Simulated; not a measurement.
# Angle-resolved view of monolayer BaHI, part 3 of 3

Aim: the bands that angle-resolved photoemission would see on monolayer BaHI, and the vacuum level. Spin–orbit coupling is left out of the bands unless a step names it.

DFT, LDA, plane-wave PAW, default files, scalar-relativistic.

So far, gap on the k-mesh (eV): step 2 (the crystal that the slab is cut from) 2.17.

### 4. Bands by layer (continued)

Regions along c: top from 11.6 to 16.5 Å, middle from 9.3 to 10.8 Å.

States with weight above 0.08 nearest the zero at M of the zone, within the window kept, -2.8 to 5.0 eV (levels that the program groups as degenerate share a row):

```csv
E (eV),"weight, total","weight, top","weight, middle"
-2.00,2.00,0.83,0.07
-1.91,2.00,0.78,0.11
-1.65,2.00,0.60,0.16
-0.68,2.00,0.17,1.35
4.04,2.00,0.52,0.53
5.00,2.00,0.45,0.49
```

States with weight above 0.08 nearest the zero at Γ of the zone, within the window kept, -2.8 to 5.0 eV (levels that the program groups as degenerate share a row):

```csv
E (eV),"weight, total","weight, top","weight, middle"
-2.61,1.00,0.17,0.39
-1.91,1.00,0.30,0.07
-1.65,1.00,0.03,0.69
-1.41,2.00,0.84,0.06
-1.25,2.00,0.86,0.02
-0.21,1.00,0.21,0.37
3.17,1.00,0.24,0.08
3.74,2.00,0.30,1.00
3.76,1.00,0.40,0.03
3.97,1.00,0.40,0.12
```

States with weight above 0.08 nearest the zero at X of the zone, within the window kept, -2.8 to 5.0 eV (levels that the program groups as degenerate share a row):

```csv
E (eV),"weight, total","weight, top","weight, middle"
-2.76,2.00,0.58,0.41
-1.61,2.00,0.81,0.05
-1.58,2.00,0.63,0.15
-0.38,2.00,0.34,1.05
3.91,2.00,0.36,0.85
4.11,2.00,0.62,0.38
4.24,2.00,0.65,0.34
```

The largest force component on a free atom is 0.066 eV/Å. The relaxation held a dispersion term that this run leaves out, so the two needn't agree; the term doesn't enter the levels.

### 5. Core levels by total-energy differences

One site of each element is chosen, so the run gives levels and no shifts between sites. Each chosen atom gets a core hole in a self-consistent pass of its own.

input.yaml reads:

```yaml
crystal:
  lattice:
    - [4.828, 0.0, 0.0]
    - [0.0, 4.828, 0.0]
    - [0.0, 0.0, 20.03488]
  atoms:
    - { symbol: I, position: [0.5, 0.0, 0.6176754511] }
    - { symbol: Ba, position: [0.0, 0.5, 0.5571835787] }
    - { symbol: H, position: [0.5, 0.5, 0.5] }
    - { symbol: H, position: [0.0, 0.0, 0.5] }
    - { symbol: Ba, position: [0.5, 0.0, 0.4428164213] }
    - { symbol: I, position: [0.0, 0.5, 0.3823245489] }
kpoints:
  mp_grid: { grid: [6, 6, 1] }
scf:
  occupations: { method: fermi_dirac, width: 0.02 }
  n_extra_bands: 8
hamiltonian:
  xc: lda
  pseudopotentials: { kind: paw }
output:
  forces: true
  write_potential: true
  volumetric_format: []
  core_levels:
    shells: { I: "3d", Ba: "3d" }
    counted_from: conduction_bottom
    add_spin: always
```

On the command line:

```
$ dft run input.yaml --threads 2 --pin off --max-ram 4096MiB --backend cpu --events-out ev --progress --plain --runs-dir out
```

Numbers of over 12 decimals in the logs are rounded to 6 here.

Log:

```text
[...]
Crystal: 6 atoms, lattice volume = 467.005 Å³
Basis set: ecut = 420 eV, 9087 PW (Γ)
Bands: 36, of which v1, the nominal top of the filled ones, is band 28 counted from 1 (27 counted from 0)
Symmetry: 16 space group operations
[...]
k-points: 10 of 36
[...]
SCF iter   1: F=—  HF=-26309.220500 eV  |F-HF|=—  |Δ(HF+E_count)|=         —  Δρ=3.82e-3  dr2=6.51e-2  ethr=1.77e-3  ⟨swp⟩=18.2  Hψ=2756  notcnv=0
[...]
SCF iter   6: F=-26309.204169 eV  HF=-26309.204169 eV  |F-HF|=1.65e-7  |Δ(HF+E_count)|=   4.57e-7  Δρ=4.23e-6  dr2=5.48e-8  ethr=1.79e-10  ⟨swp⟩=19.9  Hψ=3711  notcnv=0
SCF 1 converged in 6 iterations: F = -26309.204169 eV  dr2 = 5.48e-8
[...]
── core hole 1/2: 3d of I 0 ──
── 3d of I 0: 621.357 eV over the cell without the hole, in 17 iterations ──
── core hole 2/2: 3d of Ba 1 ──
── 3d of Ba 1: 780.699 eV over the cell without the hole, in 18 iterations ──
SCF converged after 6 iterations
Free energy (F): -26309.204169 eV
[...]
Internal energy: -26309.204169 eV  (E = F + TS)
E sigma→0 (E₀):  -26309.204169 eV
Fermi energy:    0.346477 eV
[...]
--- Forces (eV/Å), atoms counted from 1 ---
  atom   1  I      0.00000000     0.00000000     0.06558774
  atom   2  Ba     0.00000000     0.00000000     0.03737221
  atom   3  H      0.00000000     0.00000000     0.00000000
  atom   4  H      0.00000000     0.00000000    -0.00000000
  atom   5  Ba     0.00000000     0.00000000    -0.03737221
  atom   6  I      0.00000000     0.00000000    -0.06558774
  max |Σ_I F_I| component: 4.10e-28 eV/Å
--- Band table (eV; the first three rows and the last of 10) ---
  k-point 0: bands = [... 24 lower, -2.6579, -2.5070, -2.5070, -1.4640, 1.9149, 2.4891, 2.4891, 2.5065, ... 4 higher]
  k-point 1: bands = [... 24 lower, -2.7295, -2.5789, -2.4316, -1.3035, 2.0717, 2.2214, 2.2987, 2.7260, ... 4 higher]
  k-point 2: bands = [... 24 lower, -2.8469, -2.7404, -2.0555, -1.3045, 2.1854, 2.2764, 2.5297, 3.1602, ... 4 higher]
  k-point 9: bands = [... 24 lower, -2.9035, -2.9035, -1.9335, -1.9335, 2.7834, 2.7834, 3.7448, 3.7448, ... 4 higher]
--- Core levels from the conduction bottom, as differences alone (as output.core_levels.counted_from types it; a hole's nearest image at 4.8 Å) ---
  the holes have spin, as output.core_levels.add_spin types it
  atom         alike  shell      binding/eV   shift/eV difference/eV images/eV   SCF
  I 0              2     3d               –     +0.000       621.357         –    17
  Ba 1             2     3d               –     +0.000       780.699         –    18
  the dataset of I with a 3d hole: scattering error 0.001 eV; free atom: scalar-relativistic, large and small components
  the two lines of I's 3d: 3d3/2 +6.869 eV and 3d5/2 -4.580 eV off its levels, 2 : 3 in strength
  the dataset of Ba with a 3d hole: scattering error 0.002 eV; free atom: scalar-relativistic, large and small components
  the two lines of Ba's 3d: 3d3/2 +9.156 eV and 3d5/2 -6.104 eV off its levels, 2 : 3 in strength
```

Elapsed: 70 s, on 2 threads of Arm Neoverse V2, shared host; peak memory 0.81 GiB; 2.3 min of CPU time.

Levels are total-energy differences with one electron taken from the core. The electron stays in the lowest empty state, so these are excitation energies, not binding energies. The hole's nearest image is 4.8 Å away.

```csv
atom,region,shell,level (eV),shift (eV),j lines (eV),doubts
I1,layer 1,3d,621.36,-,628.23 / 616.78,-
Ba2,layer 2,3d,780.70,-,789.86 / 774.60,-
```

Levels of p, d and f shells are means over their two j lines, weighted by degeneracy; the splitting comes from the atom's own solve. 

### 6. Density and potential on the grid

The density, the localisation function and the potential are written on the grid, to look at the bonding.

input.yaml, as its differences from that of step 5:

```diff
@@ -22,7 +22,5 @@
   forces: true
+  write_density: true
   write_potential: true
-  volumetric_format: []
-  core_levels:
-    shells: { I: "3d", Ba: "3d" }
-    counted_from: conduction_bottom
-    add_spin: always
+  elf: true
+  volumetric_format: npy
```

Log:

```text
[...]
Crystal: 6 atoms, lattice volume = 467.005 Å³
Basis set: ecut = 420 eV, 9087 PW (Γ)
Bands: 36, of which v1, the nominal top of the filled ones, is band 28 counted from 1 (27 counted from 0)
Symmetry: 16 space group operations
[...]
k-points: 10 of 36
[...]
SCF iter   1: F=—  HF=-26309.220500 eV  |F-HF|=—  |Δ(HF+E_count)|=         —  Δρ=3.82e-3  dr2=6.51e-2  ethr=1.77e-3  ⟨swp⟩=18.2  Hψ=2756  notcnv=0
[...]
SCF iter   6: F=-26309.204169 eV  HF=-26309.204169 eV  |F-HF|=1.65e-7  |Δ(HF+E_count)|=   4.57e-7  Δρ=4.23e-6  dr2=5.48e-8  ethr=1.79e-10  ⟨swp⟩=19.9  Hψ=3711  notcnv=0
SCF 1 converged in 6 iterations: F = -26309.204169 eV  dr2 = 5.48e-8
[...]
SCF converged after 6 iterations
Free energy (F): -26309.204169 eV
[...]
Internal energy: -26309.204169 eV  (E = F + TS)
E sigma→0 (E₀):  -26309.204169 eV
Fermi energy:    0.346477 eV
[...]
--- Forces (eV/Å), atoms counted from 1 ---
  atom   1  I      0.00000000     0.00000000     0.06558774
  atom   2  Ba     0.00000000     0.00000000     0.03737221
  atom   3  H      0.00000000     0.00000000     0.00000000
  atom   4  H      0.00000000     0.00000000    -0.00000000
  atom   5  Ba     0.00000000     0.00000000    -0.03737221
  atom   6  I      0.00000000     0.00000000    -0.06558774
  max |Σ_I F_I| component: 4.10e-28 eV/Å
--- Band table (eV; the first three rows and the last of 10) ---
  k-point 0: bands = [... 24 lower, -2.6579, -2.5070, -2.5070, -1.4640, 1.9149, 2.4891, 2.4891, 2.5065, ... 4 higher]
  k-point 1: bands = [... 24 lower, -2.7295, -2.5789, -2.4316, -1.3035, 2.0717, 2.2214, 2.2987, 2.7260, ... 4 higher]
  k-point 2: bands = [... 24 lower, -2.8469, -2.7404, -2.0555, -1.3045, 2.1854, 2.2764, 2.5297, 3.1602, ... 4 higher]
  k-point 9: bands = [... 24 lower, -2.9035, -2.9035, -1.9335, -1.9335, 2.7834, 2.7834, 3.7448, 3.7448, ... 4 higher]
```

Wall time 6.6 s (2 threads); peak memory 0.67 GiB.

Valence density in the ca plane at fractional y = 0.000, with atoms of I and H and Ba within 0.2 Å of it. It is the smooth field of the valence electrons, not physical close to the nuclei.

Ten steps, logarithmic in the rise over the least value, from '0' (0 e/Å³) to '9' (16 e/Å³), each cell a mean:
```
00000000000000013431000000000000000000000000
00000000000000011211000000000000000000000000
00000000000011111110011111100000000000000000
00000000000123332100112333210000000000000000
00000000000244443211124665310000000000000000
00000000001344344211236997421000000000000000
00000000001343244311237998421000000000000000
00000000001344444211235886321000000000000000
00000000000134443100123443210000000000000000
00000000000012221100112222100000000000000000
00000000000000111111001111000000000000000000
00000000000000012321000000000000000000000000
00000000000000013432100000000000000000000000
```
Columns run along c (16.0 Å, from fractional 0.19 to 0.99 of the cell), rows up along a (4.8 Å). Atoms in or near the plane, at fractional coordinates: I at (0.62, 0.50), H at (0.50, 0.00), Ba at (0.44, 0.50).

ELF in the ca plane at fractional y = 0.000, with atoms of I and H and Ba within 0.2 Å of it. It is the smooth field of the valence electrons, not physical close to the nuclei.

Ten even steps from '0' (0.00 × 1e-1) to '9' (9.99 × 1e-1), each cell a mean:
```
00000000000000000000159999820001000000000000
00000000000000000000015898411345432100000000
00000000000000000012322233124677765310000000
00000000000000000147776310257666776531000000
00000000000000001478778720376545677642000000
00000000000000002686116841476322577642100000
00000000000000002785006841575332577642100000
00000000000000001687448731476433677642000000
00000000000000000368888510266666677531000000
00000000000000000024553211136777776421000000
00000000000000000000112576213566653210000000
00000000000000000000038999610122210000000000
00000000000000000000169999830000000000000000
```
Columns run along c (16.0 Å, from fractional 0.07 to 0.87 of the cell), rows up along a (4.8 Å). Atoms in or near the plane, at fractional coordinates: I at (0.62, 0.50), H at (0.50, 0.00), Ba at (0.44, 0.50).

Electrostatic potential energy in the ca plane at fractional y = 0.000, with atoms of I and H and Ba within 0.2 Å of it. With pseudopotentials it is smooth inside the atoms' cores, unlike the true potential.

Values in eV, 7 rows by 16 columns, each cell a mean:
```
  4   4   4   4   4   4   4   3   2  -2  -2   3   3   4   4   4
  4   4   4   4   4   4   3   1  -6  -3   3   1  -3   3   4   4
  4   4   4   4   4   4   3  -5 -29 -23   0 -10 -13  -5   4   4
  4   4   4   4   4   4   2  -9 -32 -28  -2 -11   1  -9   4   4
  4   4   4   4   4   4   3  -3 -24 -18   1  -7 -15  -2   4   4
  4   4   4   4   4   4   4   2  -2   0   3   2   1   3   4   4
  4   4   4   4   4   4   4   3   3  -6  -5   3   4   4   4   4
```
Columns run along c (16.0 Å, from fractional 0.01 to 0.81 of the cell; values clipped at the 3rd and 97th percentile), rows up along a (4.8 Å). Atoms in or near the plane, at fractional coordinates: I at (0.62, 0.50), H at (0.50, 0.00), Ba at (0.44, 0.50).

### 7. Maps in the surface zone

Analysers record intensity over the zone at fixed energy, so the same weights are taken on a square grid of wave vectors.

input.yaml, the sections that differ from step 6:

```yaml
output:
  forces: true
  write_potential: true
  volumetric_format: []
  eigenstates:
    kpoints:
      - [0.3799011, 0.3799011, 0.0]
      - [0.4574135, 0.3799011, 0.0]
      - [-0.4650741, 0.3799011, 0.0]
      - [-0.3875618, 0.3799011, 0.0]
      - [-0.3100494, 0.3799011, 0.0]
      - [-0.2325371, 0.3799011, 0.0]
      # [... 37 more points ...]
      - [0.0, -0.0775124, 0.0]
      - [0.0, 0.0, 0.0]
    e_range: [-3.0, 1.5]
    unfold:
      supercell_matrix: [[1, 0, 0], [0, 1, 0], [0, 0, 1]]
      layers:
        axis: 3
        edges: [0.174695, 0.418522, 0.462697, 0.537303, 0.581478, 0.825305]
# crystal, kpoints, scf, hamiltonian: as in step 6
```

Log:

```text
[...]
Crystal: 6 atoms, lattice volume = 467.005 Å³
Basis set: ecut = 420 eV, 9087 PW (Γ)
Bands: 36, of which v1, the nominal top of the filled ones, is band 28 counted from 1 (27 counted from 0)
Symmetry: 16 space group operations
[...]
k-points: 10 of 36
[...]
SCF iter   1: F=—  HF=-26309.220500 eV  |F-HF|=—  |Δ(HF+E_count)|=         —  Δρ=3.82e-3  dr2=6.51e-2  ethr=1.77e-3  ⟨swp⟩=18.2  Hψ=2756  notcnv=0
[...]
SCF iter   6: F=-26309.204169 eV  HF=-26309.204169 eV  |F-HF|=1.65e-7  |Δ(HF+E_count)|=   4.57e-7  Δρ=4.23e-6  dr2=5.48e-8  ethr=1.79e-10  ⟨swp⟩=19.9  Hψ=3711  notcnv=0
SCF 1 converged in 6 iterations: F = -26309.204169 eV  dr2 = 5.48e-8
[...]
SCF converged after 6 iterations
Free energy (F): -26309.204169 eV
[...]
Internal energy: -26309.204169 eV  (E = F + TS)
E sigma→0 (E₀):  -26309.204169 eV
Fermi energy:    0.346477 eV
[...]
--- Forces (eV/Å), atoms counted from 1 ---
  atom   1  I      0.00000000     0.00000000     0.06558774
  atom   2  Ba     0.00000000     0.00000000     0.03737221
  atom   3  H      0.00000000     0.00000000     0.00000000
  atom   4  H      0.00000000     0.00000000    -0.00000000
  atom   5  Ba     0.00000000     0.00000000    -0.03737221
  atom   6  I      0.00000000     0.00000000    -0.06558774
  max |Σ_I F_I| component: 4.10e-28 eV/Å
--- Band table (eV; the first three rows and the last of 10) ---
  k-point 0: bands = [... 24 lower, -2.6579, -2.5070, -2.5070, -1.4640, 1.9149, 2.4891, 2.4891, 2.5065, ... 4 higher]
  k-point 1: bands = [... 24 lower, -2.7295, -2.5789, -2.4316, -1.3035, 2.0717, 2.2214, 2.2987, 2.7260, ... 4 higher]
  k-point 2: bands = [... 24 lower, -2.8469, -2.7404, -2.0555, -1.3045, 2.1854, 2.2764, 2.5297, 3.1602, ... 4 higher]
  k-point 9: bands = [... 24 lower, -2.9035, -2.9035, -1.9335, -1.9335, 2.7834, 2.7834, 3.7448, 3.7448, ... 4 higher]
```

Wall time 25 s (2 threads); peak memory 0.78 GiB.

A(k, E = -0.30 eV), top over kx and ky. Zero: valence-band maximum; centre [0, 0, 0]; axes [1, 0, 0], [0, 1, 0].

Values in eV⁻¹, 12 rows by 16 columns, each cell a mean:
```
0.081 0.049 0.054 0.106 0.282 0.438 0.349 0.321 0.321 0.349 0.438 0.282 0.106 0.054 0.049 0.081
0.053 0.038 0.040 0.060 0.119 0.277 0.526 0.660 0.660 0.526 0.277 0.119 0.060 0.040 0.038 0.053
0.108 0.057 0.064 0.140 0.327 0.424 0.296 0.240 0.240 0.296 0.424 0.327 0.140 0.064 0.057 0.108
0.394 0.142 0.177 0.397 0.351 0.151 0.097 0.087 0.087 0.097 0.151 0.351 0.397 0.177 0.142 0.394
0.379 0.411 0.381 0.348 0.131 0.086 0.089 0.110 0.110 0.089 0.086 0.131 0.348 0.381 0.411 0.379
0.214 0.653 0.583 0.182 0.089 0.089 0.149 0.255 0.255 0.149 0.089 0.089 0.182 0.583 0.653 0.214
0.214 0.653 0.583 0.182 0.089 0.089 0.149 0.255 0.255 0.149 0.089 0.089 0.182 0.583 0.653 0.214
0.379 0.411 0.381 0.348 0.131 0.086 0.089 0.110 0.110 0.089 0.086 0.131 0.348 0.381 0.411 0.379
0.394 0.142 0.177 0.397 0.351 0.151 0.097 0.087 0.087 0.097 0.151 0.351 0.397 0.177 0.142 0.394
0.108 0.057 0.064 0.140 0.327 0.424 0.296 0.240 0.240 0.296 0.424 0.327 0.140 0.064 0.057 0.108
0.053 0.038 0.040 0.060 0.119 0.277 0.526 0.660 0.660 0.526 0.277 0.119 0.060 0.040 0.038 0.053
0.081 0.049 0.054 0.106 0.282 0.438 0.349 0.321 0.321 0.349 0.438 0.282 0.106 0.054 0.049 0.081
```
Columns: kx (Å⁻¹) from -0.807 to 0.807; rows upwards: ky (Å⁻¹) from -0.807 to 0.807.

A(k, E = -0.80 eV), top over kx and ky. Zero: valence-band maximum; centre [0, 0, 0]; axes [1, 0, 0], [0, 1, 0].

Values in eV⁻¹, 12 rows by 16 columns, each cell a mean:
```
0.260 0.231 0.234 0.265 0.289 0.267 0.215 0.183 0.183 0.215 0.267 0.289 0.265 0.234 0.231 0.260
0.230 0.230 0.230 0.223 0.180 0.122 0.084 0.068 0.068 0.084 0.122 0.180 0.223 0.230 0.230 0.230
0.271 0.226 0.232 0.279 0.315 0.296 0.248 0.213 0.213 0.248 0.296 0.315 0.279 0.232 0.226 0.271
0.326 0.172 0.192 0.338 0.399 0.335 0.298 0.263 0.263 0.298 0.335 0.399 0.338 0.192 0.172 0.326
0.289 0.105 0.129 0.303 0.363 0.172 0.119 0.106 0.106 0.119 0.172 0.363 0.303 0.129 0.105 0.289
0.222 0.071 0.090 0.242 0.313 0.113 0.108 0.130 0.130 0.108 0.113 0.313 0.242 0.090 0.071 0.222
0.222 0.071 0.090 0.242 0.313 0.113 0.108 0.130 0.130 0.108 0.113 0.313 0.242 0.090 0.071 0.222
0.289 0.105 0.129 0.303 0.363 0.172 0.119 0.106 0.106 0.119 0.172 0.363 0.303 0.129 0.105 0.289
0.326 0.172 0.192 0.338 0.399 0.335 0.298 0.263 0.263 0.298 0.335 0.399 0.338 0.192 0.172 0.326
0.271 0.226 0.232 0.279 0.315 0.296 0.248 0.213 0.213 0.248 0.296 0.315 0.279 0.232 0.226 0.271
0.230 0.230 0.230 0.223 0.180 0.122 0.084 0.068 0.068 0.084 0.122 0.180 0.223 0.230 0.230 0.230
0.260 0.231 0.234 0.265 0.289 0.267 0.215 0.183 0.183 0.215 0.267 0.289 0.265 0.234 0.231 0.260
```
Columns: kx (Å⁻¹) from -0.807 to 0.807; rows upwards: ky (Å⁻¹) from -0.807 to 0.807.

Levels are drawn here with a half width of 0.1 eV, so heights of A(k,E) don't compare between steps with other widths.

In the map at -0.30 eV the intensity peaks 0.61 Å⁻¹ from the map's centre (the map runs past the first zone), and 39 % of the points pass 30 % of that peak; the grid step of 0.10 Å⁻¹ is coarse against sharp contours.

### 8. Another try

In this try the input is made faulty on purpose, to show what that does.

This step: DFT, LDA, plane-wave PAW, default files, scalar-relativistic; changed: scf.max_iter = "many".

input.yaml, the sections that differ from step 7:

```yaml
scf:
  occupations: { method: fermi_dirac, width: 0.02 }
  n_extra_bands: 8
  max_iter: many
output:
  forces: true
  write_potential: true
  volumetric_format: []
  dos:
    projected: true
    de: 0.05
    e_range: [-30, 12]
    method: { smearing: { sigma: 0.12, scheme: gaussian } }
# crystal, kpoints, hamiltonian: as in step 7
```

Log:

```text
Error: YAML parse error: error: line 18 column 13: invalid u64
  --> <input>:18:13
   |
16 |   occupations: { method: fermi_dirac, width: 0.02 }
17 |   n_extra_bands: 8
18 |   max_iter: many
   |             ^ invalid u64
19 | hamiltonian:
20 |   xc: lda
   |
```

Wall time 0.02 s (2 threads); peak memory 0.022 GiB.

The run ended with an error.

The program's message: “Error: YAML parse error: error: line 18 column 13: invalid u64”

The change that led to it: scf.max_iter = "many".

### 9. Results

* ionisation potential: 5.57 eV
* electron affinity (Kohn–Sham): 2.40 eV

The valence top of monolayer BaHI lies 5.57 eV below the vacuum and the lowest empty level 2.40 eV. The gap on the path is indirect, from a point between M and Γ to Γ. The scalar-relativistic gap is 1.00 eV wider than in the crystal as given, the usual direction, since the bands that disperse along the stacking narrow in few sheets; relaxation of the sheet may add to it. At 21.2 eV the valence spectrum has its highest listed peaks within 9.55 eV at 1.7 eV (I 5p) and 2.2 eV (I 5p). At 1486.7 eV the valence spectrum has its highest listed peaks within 13 eV at 1.7 eV (I 5p), 11.1 eV (Ba 5p), 11.6 eV (Ba 5p) and 12.3 eV (Ba 5p). The shell named is the one with most of the intensity, cross sections included, not always the one with most states there. The in-plane lattice is the parent's, not this functional's own, and band edges are sensitive to such strain. Spin–orbit coupling is left out, which matters for the heavy atoms here. The affinity uses the Kohn–Sham gap, which is too small, so the true affinity is lower and the true ionisation potential usually higher.

[Logs are printed without paths, hosts, clocks, repeated set-up lines and the standing remarks that a program may print on its own settings, such as how far it seeks lower states.]

[Hosts, paths, dates, database ids (printed as entryN), source tags and the programs' standing remarks are cut or masked in the printed files.]

[Maps of the electrostatic potential energy from the program leave out the sawtooth potential of an applied field or a dipole correction, so their vacuum need not be flat; work functions include it.]
